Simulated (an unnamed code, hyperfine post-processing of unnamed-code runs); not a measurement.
**7Li NMR of paramagnetic Li2MnBr4**

Aim: the shifts that the unpaired electrons of Mn give to the NMR lines of 7Li and 81Br in Li2MnBr4 at 340 K.

Calculated with the unnamed code; DFT, PBEsol+U, plane-wave PAW, default files (PAW set soft_2), collinear spin, scalar-relativistic.

**1. The structure**

It takes space group Cmmm (No. 65, orthorhombic). The conventional cell has a = 7.771 Å, b = 11.007 Å, c = 3.864 Å, α = 90.00°, β = 90.00°, γ = 90.00°. Nearest to Br lie 1 Mn at 2.68 Å and 4 Li at 2.74 Å. Br has 2 Mn at 2.69 Å and 2 Li at 2.75 Å nearest. Mn has 6 Br at 2.68 to 2.69 Å nearest. Nearest to Li lie 6 Br at 2.74 to 2.75 Å. Farther neighbours and most contacts between anions are not listed.

The cell is a computed entry of the Materials Project; it need not be the form that is stable at ambient conditions. The run's cell holds 14 atoms, a multiple of the primitive cell, so that one ion can be reversed against another. The atoms were relaxed beforehand at this level of theory at fixed cell, with all moments parallel.

**2. The ferromagnetic state**

The hyperfine field is read from the state with all Mn moments parallel, which stands for the saturated paramagnet. A Hubbard U holds the open shell closer to the ion than the plain functional does, which changes how much spin reaches the ligands.

The input, input.yaml:

```yaml
crystal:
  lattice:
    - [0.0, 0.0, 7.72839112]
    - [3.8855133, -5.50351099, 0.0]
    - [3.8855133, 5.50351099, 0.0]
  atoms:
    - { symbol: Br, position: [0.0, 0.24357633, 0.75642367] }
    - { symbol: Br, position: [0.5, 0.24357633, 0.75642367] }
    - { symbol: Br, position: [0.0, 0.75642367, 0.24357633] }
    - { symbol: Br, position: [0.5, 0.75642367, 0.24357633] }
    - { symbol: Br, position: [0.25, 0.24095418, 0.24095418] }
    - { symbol: Br, position: [0.75, 0.24095418, 0.24095418] }
    - { symbol: Br, position: [0.25, 0.75904582, 0.75904582] }
    - { symbol: Br, position: [0.75, 0.75904582, 0.75904582] }
    - { symbol: Mn, position: [0.0, 0.0, 0.0], spin: 5.0 }
    - { symbol: Mn, position: [0.5, 0.0, 0.0], spin: 5.0 }
    - { symbol: Li, position: [0.25, 0.0, 0.5] }
    - { symbol: Li, position: [0.75, 0.0, 0.5] }
    - { symbol: Li, position: [0.25, 0.5, 0.0] }
    - { symbol: Li, position: [0.75, 0.5, 0.0] }
magnetization:
  spin_polarized: true
kpoints:
  mp_grid: { grid: [3, 4, 4] }
scf:
  lower_state_search: "off"
  occupations: { method: fermi_dirac, width: 0.02 }
hamiltonian:
  xc: pbesol
  hubbard: [{ species: Mn, l: d, u_eff: 3.9 }]
output:
  efg:
    contact_densities: true
    quadrupole_moments_barn: { Br: 0.2579, Mn: 0.33, Li: -0.0401 }
  forces: false
  write_density: true
  write_potential: true
  elf: true
  volumetric_format: npy
```

The run is started by

```sh
dft run input.yaml --threads 4 --pin off --max-ram 8192MiB --backend cpu --events-out ev --progress --plain --runs-dir out
```

Numbers of over 12 decimals in the logs are rounded to 6 here.

The log of the run:

```text
[a pick of lines, long numbers rounded; other set-up, energy and force rows are left out]
Functional definition: PBEsol
Crystal: 14 atoms, lattice volume = 330.527 Å³
Basis set: ecut = 420 eV, 6427 PW (Γ)
Symmetry: 16 space group operations
Magnetic group: BNS 65.481 (UNI 579), of the structure as read, at distance tolerance 6.9e-5 Å
k-points: 14 of 48
Functional: x = pbesol(κ = 0.804, μ = 0.123457), c = pbesol(β = 0.046)
SCF iter   1: F=—  HF=-30484.323380 eV  |F-HF|=—  |Δ(HF+E_count)|=         —  Δρ=2.78e-1 (↑5.75e-2 ↓2.78e-1)  dr2=5.01e2  dr2_m=3.98e1  M=1.967 μB ∫|m|=1.995 μB  β_m=0.30  ethr=3.10e-3  ⟨swp⟩=9.4  Hψ=9449  notcnv=0  defer=47
preconditioner: auto → Kerker (q_TF=auto, 2.228 Å⁻¹)  [metal: Δε(μ)=0.007 eV  Ē_g=10.538 eV  σ=0.020 eV  W_gap=0.09  n_scr=64 (ndim 8)  ℏωp=17.6 eV  f_vac=0.012  D(μ)=15.10/eV (n_scr^D=124)]
SCF iter   2: F=—  HF=-30462.316826 eV  |F-HF|=—  |Δ(HF+E_count)|=    2.20e1  Δρ=6.11e-2 (↑6.11e-2 ↓3.46e-2)  dr2=1.83e1  dr2_m=6.22e-1  M=10.000 μB ∫|m|=10.008 μB  β_m=0.30  ethr=3.10e-3  ⟨swp⟩=7.0  Hψ=6716  notcnv=0  defer=241
preconditioner: auto → Resta (q_TF=auto, 2.228 Å⁻¹)  ε∞=3.4  [insulator: Δε(μ)=2.323 eV  Ē_g=11.247 eV  σ=0.020 eV  W_gap=1.00  n_scr=64 (ndim 8)  ℏωp=17.6 eV  f_vac=0.005  D(μ)=0.00/eV (n_scr^D=0)  ε∞_Penn≈3.4]
SCF iter   3: F=—  HF=-30457.527320 eV  |F-HF|=—  |Δ(HF+E_count)|=    4.79e0  Δρ=2.45e-2 (↑2.45e-2 ↓2.34e-2)  dr2=5.04e0  dr2_m=3.58e-2  M=10.000 μB ∫|m|=10.012 μB  β_m=0.30  ethr=3.10e-3  ⟨swp⟩=4.4  Hψ=4879  notcnv=0  defer=257
SCF iter   4: F=—  HF=-30456.414949 eV  |F-HF|=—  |Δ(HF+E_count)|=    1.11e0  Δρ=1.36e-2 (↑6.18e-3 ↓1.36e-2)  dr2=1.05e0  dr2_m=7.80e-2  M=10.000 μB ∫|m|=10.011 μB  β_m=0.41  ethr=3.10e-3  ⟨swp⟩=3.2  Hψ=3943  notcnv=0  defer=265
SCF iter   5: F=—  HF=-30456.582366 eV  |F-HF|=—  |Δ(HF+E_count)|=   1.67e-1  Δρ=5.49e-3 (↑3.92e-3 ↓5.49e-3)  dr2=1.54e-1  dr2_m=4.95e-2  M=10.000 μB ∫|m|=10.013 μB  β_m=0.68  ethr=1.07e-3  ⟨swp⟩=3.1  Hψ=3478  notcnv=0  defer=271
SCF iter   6: F=—  HF=-30456.693133 eV  |F-HF|=—  |Δ(HF+E_count)|=   1.11e-1  Δρ=6.17e-4 (↑4.50e-4 ↓6.17e-4)  dr2=6.89e-3  dr2_m=1.31e-4  M=10.000 μB ∫|m|=10.020 μB  β_m=0.76  ethr=1.57e-4  ⟨swp⟩=3.9  Hψ=3877  notcnv=0  defer=274
SCF iter   7: F=—  HF=-30456.694921 eV  |F-HF|=—  |Δ(HF+E_count)|=   1.79e-3  Δρ=2.58e-4 (↑2.58e-4 ↓2.11e-4)  dr2=1.25e-3  dr2_m=5.22e-6  M=10.000 μB ∫|m|=10.021 μB  β_m=0.88  ethr=7.03e-6  ⟨swp⟩=2.8  Hψ=2906  notcnv=0  defer=277
SCF iter   8: F=—  HF=-30456.696003 eV  |F-HF|=—  |Δ(HF+E_count)|=   1.08e-3  Δρ=6.35e-5 (↑6.35e-5 ↓5.77e-5)  dr2=1.12e-4  dr2_m=4.68e-7  M=10.000 μB ∫|m|=10.021 μB  β_m=0.94  ethr=1.28e-6  ⟨swp⟩=2.0  Hψ=2675  notcnv=0  defer=277
SCF iter   9: F=—  HF=-30456.696151 eV  |F-HF|=—  |Δ(HF+E_count)|=   1.48e-4  Δρ=2.35e-5 (↑2.35e-5 ↓1.39e-5)  dr2=4.30e-6  dr2_m=1.70e-7  M=10.000 μB ∫|m|=10.021 μB  β_m=0.97  ethr=1.14e-7  ⟨swp⟩=2.0  Hψ=2673  notcnv=0  defer=277
SCF iter  10: F=—  HF=-30456.696191 eV  |F-HF|=—  |Δ(HF+E_count)|=   3.96e-5  Δρ=4.22e-6 (↑4.22e-6 ↓3.20e-6)  dr2=2.58e-7  dr2_m=6.82e-9  M=10.000 μB ∫|m|=10.021 μB  β_m=0.99  ethr=4.39e-9  ⟨swp⟩=2.0  Hψ=2776  notcnv=0  defer=277
iter 11 met the thresholds in force, and the SCF goes on: an eigenvalue changes by 0.59 meV, over its tolerance of 0.50 meV (output.eigenvalues, Limitations)
SCF iter  11: F=-30456.696191 eV  HF=-30456.696191 eV  |F-HF|=9.70e-9  |Δ(HF+E_count)|=   6.73e-7  Δρ=1.68e-6 (↑1.68e-6 ↓1.39e-6)  dr2=3.03e-8  dr2_m=3.41e-10  M=10.000 μB ∫|m|=10.021 μB  β_m=0.99  ethr=1.02e-10  ⟨swp⟩=15.8  Hψ=10151  notcnv=0
SCF iter  12: F=-30456.696191 eV  HF=-30456.696191 eV  |F-HF|=5.64e-10  |Δ(HF+E_count)|=   2.56e-8  Δρ=2.85e-7 (↑2.85e-7 ↓1.77e-7)  dr2=7.20e-10  dr2_m=3.70e-11  M=10.000 μB ∫|m|=10.021 μB  ethr=3.09e-11  ⟨swp⟩=1.2  Hψ=4572  notcnv=0
SCF 1 converged in 12 iterations: F = -30456.696191 eV  dr2 = 7.20e-10
SCF converged after 12 iterations
an eigenvalue changed by more than its tolerance at an iteration that met the thresholds in force, so the SCF went on 1 time: the last check found none over its tolerance
Magnetization: 10.0000 μB (54.0000 up, 44.0000 down)
Absolute magnetization: 10.0201 μB (∫|ρ↑−ρ↓|, with the PAW one-centre terms)
Per-site moments (μB) at R_I (Å): [(0.019439, 1.105933), (0.019439, 1.105933), (0.019439, 1.105933), (0.019439, 1.105933), (0.037334, 1.109856), (0.037334, 1.109856), (0.037334, 1.109856), (0.037334, 1.109856), (4.533685, 1.105933), (4.533685, 1.105933), (0.00173748, 1.130604), (0.00173748, 1.130604), (0.00173748, 1.130604), (0.00173748, 1.130604)]
Free energy (F): -30456.696191 eV
Fermi energy:    5.050694 eV
--- PAW observables at the nuclei: V_zz in 10²¹ V/m², potentials from the cell's mean, atoms counted from 1 ---
  atom   1  Br V_zz =    +3.061955   η = 0.2102   by run symmetry: allowed   C_q = +19.0943 MHz
            electrostatic potential = -4905.987716 V   contact ρ = 292710.283369 e/Å³   contact ρ_s (e/Å³): all electrons +0.657265, valence +0.630890
  atom   2  Br V_zz =    +3.061955   η = 0.2102   by run symmetry: allowed   C_q = +19.0943 MHz
            electrostatic potential = -4905.987716 V   contact ρ = 292710.283369 e/Å³   contact ρ_s (e/Å³): all electrons +0.657265, valence +0.630890
  atom   3  Br V_zz =    +3.061955   η = 0.2102   by run symmetry: allowed   C_q = +19.0943 MHz
            electrostatic potential = -4905.987716 V   contact ρ = 292710.283369 e/Å³   contact ρ_s (e/Å³): all electrons +0.657265, valence +0.630890
  atom   4  Br V_zz =    +3.061955   η = 0.2102   by run symmetry: allowed   C_q = +19.0943 MHz
            electrostatic potential = -4905.987716 V   contact ρ = 292710.283369 e/Å³   contact ρ_s (e/Å³): all electrons +0.657265, valence +0.630890
  atom   5  Br V_zz =    +3.612724   η = 0.7122   by run symmetry: allowed   C_q = +22.5289 MHz
            electrostatic potential = -4905.972718 V   contact ρ = 292712.284008 e/Å³   contact ρ_s (e/Å³): all electrons +1.266510, valence +1.215745
  atom   6  Br V_zz =    +3.612724   η = 0.7122   by run symmetry: allowed   C_q = +22.5289 MHz
            electrostatic potential = -4905.972718 V   contact ρ = 292712.284008 e/Å³   contact ρ_s (e/Å³): all electrons +1.266510, valence +1.215745
  atom   7  Br V_zz =    +3.612724   η = 0.7122   by run symmetry: allowed   C_q = +22.5289 MHz
            electrostatic potential = -4905.972718 V   contact ρ = 292712.284008 e/Å³   contact ρ_s (e/Å³): all electrons +1.266510, valence +1.215745
  atom   8  Br V_zz =    +3.612724   η = 0.7122   by run symmetry: allowed   C_q = +22.5289 MHz
            electrostatic potential = -4905.972718 V   contact ρ = 292712.284008 e/Å³   contact ρ_s (e/Å³): all electrons +1.266510, valence +1.215745
  atom   9  Mn V_zz =    +0.327287   η = 0.1522   by run symmetry: allowed   C_q = +2.6115 MHz
            electrostatic potential = -3023.746265 V   contact ρ = 87577.253445 e/Å³   contact ρ_s (e/Å³): all electrons -3.374760, valence +6.405845
  atom  10  Mn V_zz =    +0.327287   η = 0.1522   by run symmetry: allowed   C_q = +2.6115 MHz
            electrostatic potential = -3023.746265 V   contact ρ = 87577.253445 e/Å³   contact ρ_s (e/Å³): all electrons -3.374760, valence +6.405845
  atom  11  Li V_zz =    -0.003224   η = 0.3939   by run symmetry: allowed   C_q = +0.0031 MHz
            electrostatic potential = -166.043020 V   contact ρ = 92.795702 e/Å³   contact ρ_s (e/Å³): all electrons +0.007736, valence +0.007540
  atom  12  Li V_zz =    -0.003224   η = 0.3939   by run symmetry: allowed   C_q = +0.0031 MHz
            electrostatic potential = -166.043020 V   contact ρ = 92.795702 e/Å³   contact ρ_s (e/Å³): all electrons +0.007736, valence +0.007540
  atom  13  Li V_zz =    -0.003224   η = 0.3939   by run symmetry: allowed   C_q = +0.0031 MHz
            electrostatic potential = -166.043020 V   contact ρ = 92.795702 e/Å³   contact ρ_s (e/Å³): all electrons +0.007736, valence +0.007540
  atom  14  Li V_zz =    -0.003224   η = 0.3939   by run symmetry: allowed   C_q = +0.0031 MHz
            electrostatic potential = -166.043020 V   contact ρ = 92.795702 e/Å³   contact ρ_s (e/Å³): all electrons +0.007736, valence +0.007540
--- Band table (eV; the first three rows and the last of 28) ---
  k-point 0 ↑: bands = ["-77.4262", "-77.4261", "-46.2956", "-46.2954", "-46.2916", "-46.2911", "-46.2910", "-46.2894", "-41.0819", "-41.0815", "-41.0814", "-41.0811", "-11.0165", "-10.4896", "-10.4563", "-10.4420", "-10.4409", "-10.3660", "-10.3322", "-10.2446", "-1.4991", "-1.4389", "-1.3278", "-1.3083", "-1.2881", "-1.1260", "-0.9668", "-0.9449", "-0.8472", "-0.7289", "-0.3602", "-0.2265", "-0.0344", "0.1676", "0. [...]
  k-point 1 ↑: bands = ["-77.4262", "-77.4261", "-46.2956", "-46.2954", "-46.2916", "-46.2911", "-46.2910", "-46.2894", "-41.0818", "-41.0815", "-41.0814", "-41.0811", "-10.9563", "-10.5201", "-10.4567", "-10.4429", "-10.4256", "-10.3790", "-10.3461", "-10.2792", "-1.4329", "-1.4106", "-1.3199", "-1.3109", "-1.2734", "-1.1267", "-0.9919", "-0.9234", "-0.9135", "-0.7319", "-0.1733", "-0.1268", "-0.1131", "0.0459", "0. [...]
  k-point 2 ↑: bands = ["-77.4262", "-77.4261", "-46.2956", "-46.2954", "-46.2916", "-46.2911", "-46.2910", "-46.2894", "-41.0817", "-41.0817", "-41.0813", "-41.0813", "-10.8628", "-10.6300", "-10.4145", "-10.4071", "-10.3962", "-10.3893", "-10.3822", "-10.3414", "-1.3855", "-1.3842", "-1.3536", "-1.3134", "-1.2720", "-1.0353", "-1.0295", "-0.9807", "-0.8621", "-0.7348", "-0.1560", "-0.0523", "-0.0385", "-0.0130", "0 [...]
  k-point 13 ↓: bands = ["-72.4955", "-72.4955", "-41.4440", "-41.4438", "-41.4426", "-41.4414", "-41.4412", "-41.4411", "-41.0805", "-41.0803", "-41.0801", "-41.0799", "-10.6361", "-10.5372", "-10.4895", "-10.4491", "-10.3477", "-10.3329", "-10.2647", "-10.2643", "-0.3939", "-0.0951", "-0.0805", "-0.0558", "-0.0196", "0.2462", "0.5335", "0.5423", "1.0868", "1.3173", "1.3241", "1.4409", "1.5151", "1.5292", "1.6853",  [...]
Occupation matrices written to <dir>
```

Run time: 42 s. Hardware: 4 threads of Arm Neoverse N1, shared host; peak memory 1.3 GiB.

The cell holds 10.00 μB on 2 Mn, so S = 2.50. The contact field is B = (2μ₀/3) μB ρ_s, 7.769 T for 1 e/Å³, and A_iso = γB/(2πS) sums over all ions. The valence part leaves out the polarisation of the shells that the files keep in the core (H has none; for Li and Na most or all inner electrons count as valence):

| site | atom | atoms in cell | links to Mn | field (T) | valence part (T) | A_iso (MHz) |
| --- | --- | --- | --- | --- | --- | --- |
| Li | 11 | 4 | 4 Mn through links of 91° (8) | 0.0601 | 0.0586 | 0.398 |
| Br(1) | 1 | 4 | bonded to 1 Mn at 2.68 Å | 5.11 | 4.90 | 23.6 |
| Br(2) | 5 | 4 | bonded to 2 Mn at 2.69 Å | 9.84 | 9.45 | 45.4 |

Spin density in the ac plane at fractional y = 0.000, with atoms of Mn and Li within 0.2 Å of it.

Ten even steps from '0' (0.0 e/Å³) to '9' (7.8 e/Å³), each cell a mean:
```
6200000001462000000014
1000000000110000000001
0000000000000000000000
0000000000000000000000
0000000000000000000000
0000000000000000000000
0000000000000000000000
0000000000000000000000
0000000000000000000000
0000000000000000000000
0000000000000000000000
0000000000000000000000
0000000000000000000000
0000000000000000000000
0000000000000000000000
0000000000000000000000
0000000000000000000000
3100000000231000000002
9400000001694000000016
```
Columns run along a (7.7 Å), rows up along c (6.7 Å). Atoms in or near the plane, at fractional coordinates: Mn at (0.00, 0.00), Mn at (0.50, 0.00), Li at (0.25, 0.50), Li at (0.75, 0.50).

**3. Spin flips**

Above the ordering point the moments are not free: their couplings set the Weiss constant, which scales every shift. Reversing one ion measures these couplings, and shows at once how much of each shift that ion sends.

input.yaml, as its differences from that of step 2:

```diff
@@ -14,4 +14,4 @@
     - { symbol: Br, position: [0.75, 0.75904582, 0.75904582] }
-    - { symbol: Mn, position: [0.0, 0.0, 0.0], spin: 5.0 }
-    - { symbol: Mn, position: [0.5, 0.0, 0.0], spin: 5.0 }
+    - { symbol: Mn, position: [0.0, 0.0, 0.0], spin: -4.5 }
+    - { symbol: Mn, position: [0.5, 0.0, 0.0], spin: 4.5 }
     - { symbol: Li, position: [0.25, 0.0, 0.5] }
@@ -35,5 +35 @@
   forces: false
-  write_density: true
-  write_potential: true
-  elf: true
-  volumetric_format: npy
```

The log of the run:

```text
[a pick of lines, long numbers rounded; other set-up, energy and force rows are left out]
[...]
atom   1  Br V_zz =    +3.181085   η = 0.1955   by run symmetry: allowed   C_q = +19.8372 MHz
[...]
atom   2  Br V_zz =    +3.181085   η = 0.1955   by run symmetry: allowed   C_q = +19.8372 MHz
[...]
atom   3  Br V_zz =    +3.181085   η = 0.1955   by run symmetry: allowed   C_q = +19.8372 MHz
[...]
atom   4  Br V_zz =    +3.181085   η = 0.1955   by run symmetry: allowed   C_q = +19.8372 MHz
[...]
atom   5  Br V_zz =    +3.529117   η = 0.7242   by run symmetry: allowed   C_q = +22.0076 MHz
[...]
atom   6  Br V_zz =    +3.529117   η = 0.7242   by run symmetry: allowed   C_q = +22.0076 MHz
[...]
atom   7  Br V_zz =    +3.529117   η = 0.7242   by run symmetry: allowed   C_q = +22.0076 MHz
[...]
atom   8  Br V_zz =    +3.529117   η = 0.7242   by run symmetry: allowed   C_q = +22.0076 MHz
[...]
atom   9  Mn V_zz =    +0.328633   η = 0.1601   by run symmetry: allowed   C_q = +2.6223 MHz
[...]
atom  10  Mn V_zz =    +0.328633   η = 0.1601   by run symmetry: allowed   C_q = +2.6223 MHz
[...]
atom  11  Li V_zz =    -0.003042   η = 0.3127   by run symmetry: allowed   C_q = +0.0029 MHz
[...]
atom  12  Li V_zz =    -0.003042   η = 0.3127   by run symmetry: allowed   C_q = +0.0029 MHz
[...]
atom  13  Li V_zz =    -0.003042   η = 0.3127   by run symmetry: allowed   C_q = +0.0029 MHz
[...]
atom  14  Li V_zz =    -0.003042   η = 0.3127   by run symmetry: allowed   C_q = +0.0029 MHz
[...]
Occupation matrices written to <dir>
```

The job ended after 22 s (4 threads; peak memory 1.3 GiB).

The parallel state has -30456.6962 eV at zero smearing. Each flip reverses one ion with all its periodic images. It gives an energy and, by half the change of the contact field, the share of that set of ions in each shift at 340 K (ppm; atoms of one site can get unlike shares):

```csv
atom reversed,energy (eV),change (meV),Li,Br(1),Br(2)
Mn9,-30456.6977,-1.6,139,1740 / 21800,22700
```

In mean-field theory Θ = ΔE (S + 1) / (6 S k_B): Θ = -4 K. Couplings between an ion and its own images are missing, but in this cell they lie beyond the nearest magnetic neighbours. Θ = 0 is used for the shifts.

**4. Other levels of theory**

Spin transfer to the ligands hangs on how far the functional delocalises the open shell, so other levels show how much the fields depend on it.

Contact fields (T) with all moments parallel; times on 4 threads of Arm Neoverse N1, shared host. PBE0 ran on a 2×3×3 mesh, against 3×4×4 for the first row.

| level | moment (μB) | time | Li | Br(1) | Br(2) |
| --- | --- | --- | --- | --- | --- |
| PBEsol +U Mn 3.9 eV | 10.00 | 42 s | 0.0601 | 5.11 | 9.84 |
| LDA +U Mn 5 eV | 10.00 | 36 s | 0.0562 | 4.45 | 8.55 |
| PBEsol +U Mn 2.5 eV | 10.00 | 42 s | 0.0675 | 5.41 | 10.4 |
| PBE0 | 10.00 | 3.6 min | 0.0559 | 5.55 | 10.8 |

**5. Shifts at temperature**

The shift is δ = B · g μB (S + 1) / (3 k_B (T − Θ)) with g = 2; at 340 K and Θ = 0 K one tesla gives 4610 ppm. The anisotropy is a sum over point dipoles on the Mn ions, scaled alike; on atoms bound to Mn, spin in their own p shell adds an anisotropy that this leaves out.

| site | nucleus | δ_iso (ppm) | reduced anisotropy (ppm) | asymmetry |
| --- | --- | --- | --- | --- |
| Li | 7Li | 277 | 1530 | 0.63 |
| Br(1) | 81Br | 23500 | 2100 | 0.03 |
| Br(2) | 81Br | 45400 | -2080 | 0.11 |

The reduced anisotropy is δ_zz − δ_iso, with zz the principal value farthest from δ_iso. The Weiss constant adds its own doubt: exchange couplings from semilocal functionals with a U can miss even their sign, and a Θ lower by 100 K would lower every shift by 23 %.

7Li MAS at 9.4 T (155.6 MHz), 60 kHz, 340 K; contact and dipolar shift alone, no orbital or quadrupolar part; lines under 1.5 % of the strongest are left out. Lines of the NMR spectrum (strongest = 100):

```csv
position (ppm),label,intensity
-1265.8,Li -4,5.0
-880.1,Li -3,19
-494.4,Li -2,54
-108.6,Li -1,100
277.1,Li centre,60
662.8,Li +1,48
1048.5,Li +2,49
1434.2,Li +3,29
1820.0,Li +4,10
2205.7,Li +5,2.7
```

**6. What came out**

```json
{
  "spin of Mn": "2.50",
  "Weiss constant, mean field (rough, not used)": "-4 K",
  "7Li contact shift at 340 K, Θ = 0 K": "277 ppm",
  "81Br contact shift at 340 K, Θ = 0 K": "23500, 45400 ppm"
}
```

At 340 K the Mn moments shift 7Li on Li by 277 ppm, 81Br on Br(1) by 23500 ppm and 81Br on Br(2) by 45400 ppm, scaled with a pure Curie law. No measured Weiss constant is at hand, and the one from single flips is too rough to scale with, so the shifts are given for a pure Curie law; each 30 K of Θ would move them by about 9 %. Over the levels shown that keep the moment, the field at Li runs from 0.0559 T (PBE0) to 0.0675 T (PBEsol +U Mn 2.5 eV). 2 further runs of this session (trial settings, or flips that did not finish) are not shown. All this holds only well above the ordering temperature and the strongest exchange, neither of which is computed. The orbital (chemical) shift and the pseudocontact shift from g anisotropy are not included. The dipole sum is for a spherical crystallite; bulk susceptibility, which broadens real lines, and quadrupolar couplings are left out.

[Logs are printed without paths, hosts, clocks, repeated set-up lines and the standing remarks that a program may print on its own settings, such as how far it seeks lower states.]

[Hosts, paths, dates, database ids (printed as entryN), source tags and the programs' standing remarks are cut or masked in the printed files.]
